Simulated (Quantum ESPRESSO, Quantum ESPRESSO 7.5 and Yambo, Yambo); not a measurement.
# Excitons of CuCl (Nantokite) on ever denser meshes

Aim: follow the lowest exciton of CuCl (Nantokite) as the mesh is refined.

Main program and level: Quantum ESPRESSO 7.5 and Yambo 5.3.0; PBE and many-body steps on it, plane waves.

The database entry behind the starting cell differs from later determinations by our own check (0.1 to 0.3 % short, probably kX units), so it need not match the best structure at ambient conditions.

In doubt: a PseudoDojo file used here is known to give poor structures and forces, which bears on pressures, cells, forces and phonons.

## 1. Set-up

It takes space group F-43m (No. 216, cubic). Conventional cell: a = 5.406 Å, b = 5.406 Å, c = 5.406 Å, α = 90.00°, β = 90.00°, γ = 90.00°. Cu has 4 Cl at 2.34 Å nearest. Nearest to Cl lie 4 Cu at 2.34 Å. Farther neighbours and most contacts between anions are not listed.

The cell and positions come from the Crystallography Open Database and are kept as given unless a step says otherwise.

## 2. Empty states on the mesh, 6×6×6 mesh, 177 bands

This step: Quantum ESPRESSO 7.5; DFT, PBE, plane waves, norm-conserving pseudopotentials.

The sums over transitions need many empty states on a uniform mesh; this step solves for them.

The input, pw.in:

```
&control
  calculation = 'nscf'
  prefix = 'x'
  outdir = 'o'
  pseudo_dir = 'pseudo'
/
&system
  ibrav = 0
  nat = 2
  ntyp = 2
  ecutwfc = 84.0
  nbnd = 177
  force_symmorphic = .true.
/
&electrons
  conv_thr = 1e-9
  electron_maxstep = 80
  diago_full_acc = .true.
  diago_thr_init = 5e-6
/
ATOMIC_SPECIES
  Cu 63.546 Cu.upf
  Cl 35.45 Cl.upf
CELL_PARAMETERS angstrom
  -0.0000000000 2.7028500000 2.7028500000
  2.7028500000 -0.0000000000 2.7028500000
  2.7028500000 2.7028500000 -0.0000000000
ATOMIC_POSITIONS crystal
  Cu 0.0000000000 0.0000000000 0.0000000000
  Cl 0.2500000000 0.2500000000 0.2500000000
K_POINTS automatic
  6 6 6 0 0 0
```

Command:

```bash
> OMP_NUM_THREADS=1 mpirun -n 4 pw.x -nk 4 -in pw.in > pw.out
```

Output:

```text
Program PWSCF v.7.5 starts

     This program is part of the open-source Quantum ESPRESSO suite
     for quantum simulation of materials; please cite
         "P. Giannozzi et al., J. Phys.:Condens. Matter 21 395502 (2009);
         "P. Giannozzi et al., J. Phys.:Condens. Matter 29 465901 (2017);
         "P. Giannozzi et al., J. Chem. Phys. 152 154105 (2020);
     in publications or presentations arising from this work. More details at

     Atomic positions and unit cell read from directory:
     o/x.save/

     Message from routine setup:
[...]
148.2571

          k = 0.2357 0.2357-0.2357 (  3464 PWs)   bands (ev):

[...]
76.1280  76.1280  77.3515  79.5155  79.5155  81.8977  82.3867  82.7706
     [... 11 further rows ...]
   145.6061 145.6061 146.7313 146.7313 148.4076 149.3230 149.3230 149.7987
   149.9376

          k =-0.3536-0.3536 0.3536 (  3444 PWs)   bands (ev):

     [... further k-points ...]

     highest occupied, lowest unoccupied level (ev):     7.6222    8.1554

     XML data file, pseudopotentials, collected wavefunctions

=------------------------------------------------------------------------------=
   JOB DONE.
=------------------------------------------------------------------------------=
```

Wall time 29 s (4 MPI ranks of Arm Neoverse V1, shared host); peak memory 0.41 GiB; 1.9 min of CPU time.

This step gave:

| Quantity | Value |
| --- | --- |
| gap | 0.5333 eV |
| k of the valence top | 0, 0, 0 |
| k of the conduction bottom | 0, 0, 0 |
| least direct gap | 0.5333 eV |
| k points computed | 16 |
| lowest point of the top converged band, above the valence top | 137.3108 eV |

On this mesh the gap is 0.533 eV.

The density comes from a self-consistent run that is not shown.

## 3. Conversion and set-up

This step: Yambo 5.3.0; conversion and set-up on PBE, plane waves, norm-conserving pseudopotentials.

The states are converted to the many-body program's format and the q mesh is built.

Command:

```bash
> (cd o/x.save; p2y > p2y.log; mv SAVE ../..); yambo > setup.log
```

Output:

```text
 Yambo, version 5.3.0

 [02] CORE Variables Setup
 =========================

  [02.01] Unit cells
  ==================

  Cell kind             :  FCC
  Atoms in the cell     :  Cu  Cl
  number of Cu atoms    :  1
  number of Cl atoms    :  1

  List of atomic masses
  Mass of Cu    :  63.54600
  Mass of Cl    :  35.45000

  List of atomic coordinates    : [cc]
  Cu1       :  0.000000  0.000000  0.000000  order 1
  Cl1       :  2.553823  2.553823  2.553823  order 2

  Alat factors          :  5.107646  5.107646  5.107646 [a.u.]
  Direct lattice volume :  266.4971 [a.u.]
[...]
Q [ 1]         [rlu]:  0.000000  0.000000  0.000000
 Q [ 2]         [rlu]: -0.24530E-16 -0.24530E-16  0.16667
 Q [ 3]         [rlu]: -0.49061E-16 -0.49061E-16  0.33333
[...]
Q [ 8]         [rlu]:  0.76942E-17  0.16667     -0.33333
 Q [ 9]         [rlu]:  0.49061E-16  0.16667     -0.16667
 Q [10]         [rlu]: -0.63549E-17  0.33333      0.33333
     [... 4 further rows ...]
 Q [15]         [rlu]:  0.166667  0.333333 -0.333333
 Q [16]         [rlu]:  0.166667 -0.500000 -0.333333

  [03.01] X indexes
  =================

   [03.01.01] Sigma indexes
   ========================

 [06] Game Over & Game summary
```

## 4. Screening and self-energy, 6×6×6 mesh, 177 bands, screening to 210.9 eV

Now the one-shot GW correction: screening in the RPA, then the self-energy of the levels asked for.

This step: G0W0 on PBE, plane waves, norm-conserving pseudopotentials.

The input, gw1.in:

```
HF_and_locXC
gw0
dyson
ppa
em1d
rim_cut
RandQpts= 1000000
RandGvec= 1 RL
EXXRLvcs= 84 Ry
VXCRLvcs= 336 Ry
Chimod= "HARTREE"
% BndsRnXp
 1 | 177 |
%
NGsBlkXp= 15.5 Ry
% LongDrXp
 1 | 1 | 1 |
%
% GbndRnge
 1 | 177 |
%
DysSolver= "n"
ExtendOut
PPAPntXp= 27.21138 eV
% QPkrange
 1 | 1 | 12 | 15 |
%
```

Command:

```bash
> OMP_NUM_THREADS=1 mpirun -n 4 yambo -F gw1.in -J gw1 -C gw1 > gw1.log
```

Output:

```text
 Yambo, version 5.3.0

 [02] CORE Variables Setup
 =========================

  [... cell, symmetries and grids as in the set-up ...]

  [02.05] Energies & Occupations
  ==============================

  [X] === General ===
  [X] Electronic Temperature                        :  0.000000  0.000000 [eV K]
  [X] Bosonic    Temperature                        :  0.000000  0.000000 [eV K]
  [X] Finite Temperature mode                       : no
  [X] El. density                                   :  0.65838E+24 [cm-3]
[...]
Sx RL components                                 :   3527

   QP @ state[ 1 ] K range                          :  1  1
   QP @ state[ 1 ] b range                          :  12  15
   GF energies kind                                 : Perdew, Burke & Ernzerhof(X)+Perdew, Burke & Ernzerhof(C)
   GF WF`s kind                                     : Perdew, Burke & Ernzerhof(X)+Perdew, Burke & Ernzerhof(C)
   Xs energies kind                                 : Perdew, Burke & Ernzerhof(X)+Perdew, Burke & Ernzerhof(C)
   Xs WF`s kind                                     : Perdew, Burke & Ernzerhof(X)+Perdew, Burke & Ernzerhof(C)

 [11] Game Over & Game summary
```

Numbers from this step:

* G0W0 gap on the points computed: 1.239 eV
* starting gap on the mesh: 0.5333 eV
* k of the valence top: 0, 0, 0
* k of the conduction bottom: 0, 0, 0
* least direct G0W0 gap on the computed points: 1.239 eV

The gap on the mesh goes from 0.53 eV to 1.24 eV, a correction of +0.71 eV.

The gap opens by 0.706 eV; the next steps shift the empty bands rigidly by 0.706 eV.

## 5. Excitons

Light makes an electron and a hole together. The Bethe-Salpeter equation adds their screened attraction and their exchange, in a window of bands around the gap.

This step: Bethe-Salpeter equation on PBE with a scissors shift, plane waves, norm-conserving pseudopotentials.

The input, bse3.in:

```
optics
bss
bse
em1s
dipoles
rim_cut
RandQpts= 1000000
RandGvec= 1 RL
Chimod= "HARTREE"
BSKmod= "SEX"
BSEmod= "resonant"
BSSmod= "d"
BSENGexx= 30 Ry
BSENGBlk= 6 Ry
% BSEQptR
 1 | 1 |
%
% BSEBands
 9 | 18 |
%
% BEnRange
 0 | 6 | eV
%
% BDmRange
 0.1 | 0.1 | eV
%
BEnSteps= 121
% BLongDir
 1 | 0 | 0 |
%
% BndsRnXs
 1 | 89 |
%
NGsBlkXs= 6 Ry
% LongDrXs
 1 | 1 | 1 |
%
% KfnQP_E
 0.706 | 1.0 | 1.0 |
%
WRbsWF
```

Command:

```bash
> OMP_NUM_THREADS=1 mpirun -n 4 yambo -F bse3.in -J bse3 -C bse3 > bse3.log
```

Output:

```text
 Yambo, version 5.3.0

 [02] CORE Variables Setup
 =========================

  [... cell, symmetries and grids as in the set-up ...]

  [02.05] Energies & Occupations
  ==============================

  [X] === General ===
  [X] Electronic Temperature                        :  0.000000  0.000000 [eV K]
  [X] Bosonic    Temperature                        :  0.000000  0.000000 [eV K]
  [X] Finite Temperature mode                       : no
  [X] El. density                                   :  0.65838E+24 [cm-3]
  [X] Fermi Level                                   :  7.622151 [eV]

  [X] === Gaps and Widths ===
  [X] Conduction Band Min                           :  0.533284 [eV]
  [X] Valence Band Max                              :  0.000000 [eV]
  [X] Filled Bands                                  :  13
  [X] Empty Bands                                   :   14  177
  [X] Direct Gap                                    :  0.533284 [eV]
  [X] Direct Gap localized at k                     :  1
  [X] Indirect Gap                                  :  0.533284 [eV]
  [X] Indirect Gap between kpts                     :  1  1
  [X] Last valence band width                       :  1.105528 [eV]
  [X] 1st conduction band width                     :  4.166301 [eV]

 [03] Transferred momenta grid and indexing
 ==========================================

 [BZ sampling] Q-grid is User defined and/or read from the database

 IBZ Q-points                                      :  16
 BZ  Q-points                                      :  216

 K/Q-points units:
 rlu = crystal or reduced units; cc = cartesian coordinates; iku = interal k-units

 Q [ 1]         [rlu]:  0.000000  0.000000  0.000000
 Q [ 2]         [rlu]: -0.24530E-16 -0.24530E-16  0.16667
 Q [ 3]         [rlu]: -0.49061E-16 -0.49061E-16  0.33333
 Q [ 4]         [rlu]:  0.18080E-16  0.18080E-16 -0.50000
 Q [ 5]         [rlu]: -0.31774E-17  0.16667      0.16667
 Q [ 6]         [rlu]: -0.19677E-17  0.16667      0.33333
 Q [ 7]         [rlu]: -0.31691E-16  0.16667      0.50000
 Q [ 8]         [rlu]:  0.76942E-17  0.16667     -0.33333
 Q [ 9]         [rlu]:  0.49061E-16  0.16667     -0.16667
 Q [10]         [rlu]: -0.63549E-17  0.33333      0.33333
     [... 4 further rows ...]
 Q [15]         [rlu]:  0.166667  0.333333 -0.333333
 Q [16]         [rlu]:  0.166667 -0.500000 -0.333333

  [03.01] X + BSE indexes
  =======================

   [03.01.01] Sigma indexes
   ========================

 [04] Coloumb potential Random Integration (RIM)
 ===============================================

  [04.01] RIM initialization
  ==========================

  * Diagonal components only detected *

  8 x (sBL volume)        :  0.034473 [a.u.]
  sBZ random points       :  1000000
  Points outside the sBZ  :   7999624
  RL volume               :  0.930780 [a.u.]
  Integrated volume       :  0.930824 [a.u.]

  [04.02] RIM integrals
  =====================

  Gamma point sphere radius             :  0.059035 [a.u.]
  Points outside the sphere             :   799635
  [Int_sBZ(q=0) 1/q^2]*(Vol_sBZ)^(-1/3) =:  7.763403
                                 should be <:  7.795600

  Summary of Coulomb integrals for non-metallic bands |Q|[au] RIM/Bare

  Q [1] 0.100000E-4 0.995870 * Q [2] 0.177557 1.065611
  Q [5] 0.205025 1.063726 * Q [9] 0.289950 1.025826
  Q [6] 0.339996 1.019349 * Q [3] 0.355115 1.016899
  Q [10] 0.410051 1.013477 * Q [8] 0.446843 1.010484
  Q [14] 0.458451 1.010396 * Q [7] 0.502208 1.008635
  Q [11] 0.532672 1.007823 * Q [4] 0.532672 1.007214
  Q [12] 0.579900 1.006251 * Q [15] 0.606474 1.005663
  Q [13] 0.615076 1.005501 * Q [16] 0.648347 1.004891

 [WARNING] [Xs] User bands 1-89 break level degeneracy

 [WARNING] [BS] User bands 9-18 break level degeneracy

 [05] External/Internal QP corrections
 =====================================

 [QP_apply] Action to be applied: USER defined scissor

  [05.01]  QP corrections report
  ==============================

  [K+QP] === General ===
[...]
[K+QP] Filled Bands                               :  13
  [K+QP] Empty Bands                                :   14  177
  [K+QP] Direct Gap                                 :  1.239284 [eV]
  [K+QP] Direct Gap localized at k                  :  1
  [K+QP] Indirect Gap                               :  1.239284 [eV]
  [K+QP] Indirect Gap between kpts                  :  1  1
  [K+QP] Last valence band width                    :  1.105528 [eV]
  [K+QP] 1st conduction band width                  :  4.166301 [eV]

  [coarse-grid] Minimum Bare Gap        [ev]:  0.533284
  [coarse-grid] Minimum Gap Correction  [ev]:  0.706000

  Eqp @ K [ 1]
  -111.0886  -68.5267  -68.5267  -68.5267  -17.0633   -4.9599   -4.9599   -4.9599
   -1.49559     -1.49559    -0.178493E-8 -0.177651E-8   0.00000      1.23928      7.34719      7.34719
    7.34719  12.12328  12.12328  13.43978  15.28170  15.28170  15.28170  17.95928
   24.55024  24.55024  24.55024  26.90372  26.90372  26.90372  28.64893  28.64893
  Eqp @ K [ 2]
  -111.0886  -68.5269  -68.5267  -68.5267  -16.9569   -5.4596   -4.9530   -4.9530
  -1.507646 -1.507646 -0.529233 -0.125413 -0.125413  2.243329  6.858798  7.665286
[...]
Eqp @ K [ 3]
[...]
Eqp @ K [ 4]
[...]
Eqp @ K [ 5]
[...]
Eqp @ K [ 6]
[...]
Eqp @ K [ 7]
[...]
Eqp @ K [ 8]
[...]
Eqp @ K [ 9]
[...]
21.16088  22.77803  23.92661  25.08932  25.76393  28.21576  28.76413  29.76694
     [... 13 further rows ...]
    8.99003  11.92299  13.86331  14.30158  14.44118  17.21274  19.35406  20.89237
   21.70249  23.15666  23.70224  24.73154  25.64213  28.70727  28.95339  29.90432

 [06] Dipoles
 ============

  [06.01] Setup: observables and procedures
  =========================================

  [WARNING] [r,Vnl^pseudo] included in position and velocity dipoles.

  [WARNING] In case H contains other non local terms, these are neglected

 [07] Static Dielectric Matrix
 =============================

 [WR./bse3//ndb.em1s]------------------------------------------------------------
  Brillouin Zone Q/K grids (IBZ/BZ)                :   16  216   16  216
  RL vectors                                       :   4477 [WF]
  Coulomb cutoff potential                         : none
  Electronic Temperature                           :  0.000000 [K]
  Bosonic    Temperature                           :  0.000000 [K]
  Static diel. fun.  energies                      : Perdew, Burke & Ernzerhof(X)+Perdew, Burke & Ernzerhof(C)
  wavefunctions                                    : Perdew, Burke & Ernzerhof(X)+Perdew, Burke & Ernzerhof(C)
  Global Gauge                                     : length
  X matrix size                                    :   65
  X band range                                     :    1   89
  X e/h energy range                               : -1.000000 -1.000000 [eV]
  X Time ordering                                  : T
  X Hxc Kernel                                     : HARTREE
  X Drude frequency                                :  0.000000  0.000000
  X poles                                          :  100.0000 [o/o]
  RL vectors in the sum                            :   4477
  [r,Vnl] included                                 : yes
  Field direction                                  :  0.577350E-5  0.577350E-5  0.577350E-5
  BZ energy Double Grid                            : no
  BZ energy DbGd points                            : 0
  BZ Q point size factor                           : -1.000000
  X Optical Averaged directions                    : none

 [08] Bethe Salpeter Equation driver
 ===================================

  [08.01] Bethe Salpeter Equation @q1
  ===================================

   [08.01.01] Transition pre-analysis @q1
   ======================================

   [08.01.02] Transition Groups build-up @q1
   =========================================

   [BSK] Transition groups (total):   32
   [BSK] Size (resonant):   5400
   [BSK]         (total):   5400
   [BSK] N. of matrices :  1

   [08.01.03] Loading Dipoles @q1
   ==============================

   [08.01.04] Independent Particles properties @q1
   ===============================================

   ==========================================================

   [BSE] Exchange components :   749
   [BSE] Correlation components :   65  283

    [08.01.05.01] Screened interaction header I/O
    =============================================

    [08.01.05.02] Main kernel loop
    ==============================

    [08.01.05.03] Wave-Function Phases
    ==================================

    [BSE] WF phases found       :  65.55990 [o/o]

   [08.01.06] BSE solver(s) @q1
   ============================

   [08.01.07] Diago Solver @q1
   ===========================

 [11] Game Over & Game summary
```

This step gave:

- transitions in the window: 5400
- direct gap of the transition levels: 1.239 eV
- lowest state: 0.9665 eV
- first strong exciton (over a fiftieth of the strongest listed): 0.9665 eV
- binding of the lowest state below the direct gap: 0.2728 eV
- Coulomb term of one mesh cell: 0.2968 eV

The binding is 0.92 times the screened Coulomb term of one mesh cell (0.30 eV), so it is not shown settled.

The lowest state lies at 0.966 eV, 0.273 eV under the direct gap.

Lines within 3 meV are set at the lowest of them, and the highest group, which the list may cut short, is left out. Exciton lines, with heights relative to the strongest:

| position (eV) | lines merged | strength, relative |
| --- | --- | --- |
| 0.967 | 3 | 100 |
| 1.930 | 3 | 38 |
| 2.091 | 2 | 0.0 |
| 2.101 | 3 | 0.0 |
| 2.146 | 3 | 5.6 |
| 2.149 | 5 | 0.0 |
| 2.445 | 2 | 0.0 |

The ε₂ has structure finer than the step of the table below, so its rows give means over 0.25 eV, whole bins alone (the curve runs from 0 to 6 eV). Peaks (eV: height): BSE 0.950: 7.38, 1.950: 3.05, 3.150: 2.96, 4.650: 4.65, 5.150: 4.53, 5.850: 4.43; no electron-hole interaction 1.250: 5.99, 2.350: 3.50, 3.750: 1.88, 4.350: 1.80, 5.000: 2.67, 5.550: 3.63.

Field along x; broadening 0.1 eV; transition window only. Limits: finite bands, cutoff and mesh; d shell near the gap, gap tends to lie low; exciton not shown settled in the k mesh. ε₂ against photon energy; means over each step:

| photon energy (eV) | BSE | no electron-hole interaction |
| --- | --- | --- |
| 0.25 | 0.186 | 0.0872 |
| 0.50 | 0.403 | 0.141 |
| 0.75 | 1.77 | 0.294 |
| 1.00 | 5.21 | 1.18 |
| 1.25 | 1.12 | 4.25 |
| 1.50 | 0.506 | 1.04 |
| 1.75 | 1.13 | 0.372 |
| 2.00 | 2.17 | 0.430 |
| 2.25 | 0.916 | 1.85 |
| 2.50 | 1.21 | 1.78 |
| 2.75 | 1.25 | 0.937 |
| 3.00 | 1.34 | 0.928 |
| 3.25 | 2.01 | 0.447 |
| 3.50 | 1.16 | 1.10 |
| 3.75 | 1.56 | 1.51 |
| 4.00 | 2.48 | 0.963 |
| 4.25 | 2.23 | 1.61 |
| 4.50 | 3.64 | 1.16 |
| 4.75 | 4.17 | 1.87 |
| 5.00 | 3.72 | 2.42 |
| 5.25 | 3.63 | 1.60 |
| 5.50 | 3.20 | 2.81 |
| 5.75 | 4.33 | 2.26 |

The program warns that the window of bands cuts a degenerate level, which breaks the symmetry of states and spectrum.

(Continued in part 2 of 3.)

[Paths, hosts, dates, memory and timing lines, banners, echoed tables and standing remarks are left out of the program output.]

[Logs are printed without paths, hosts, clocks, repeated set-up lines and the standing remarks that a program may print on its own settings, such as how far it seeks lower states.]

[Runs of the session that timed out or met a known fault of the program may be left out.]

[Hosts, paths, dates, database ids (printed as entryN), source tags and the programs' standing remarks are cut or masked in the printed files.]
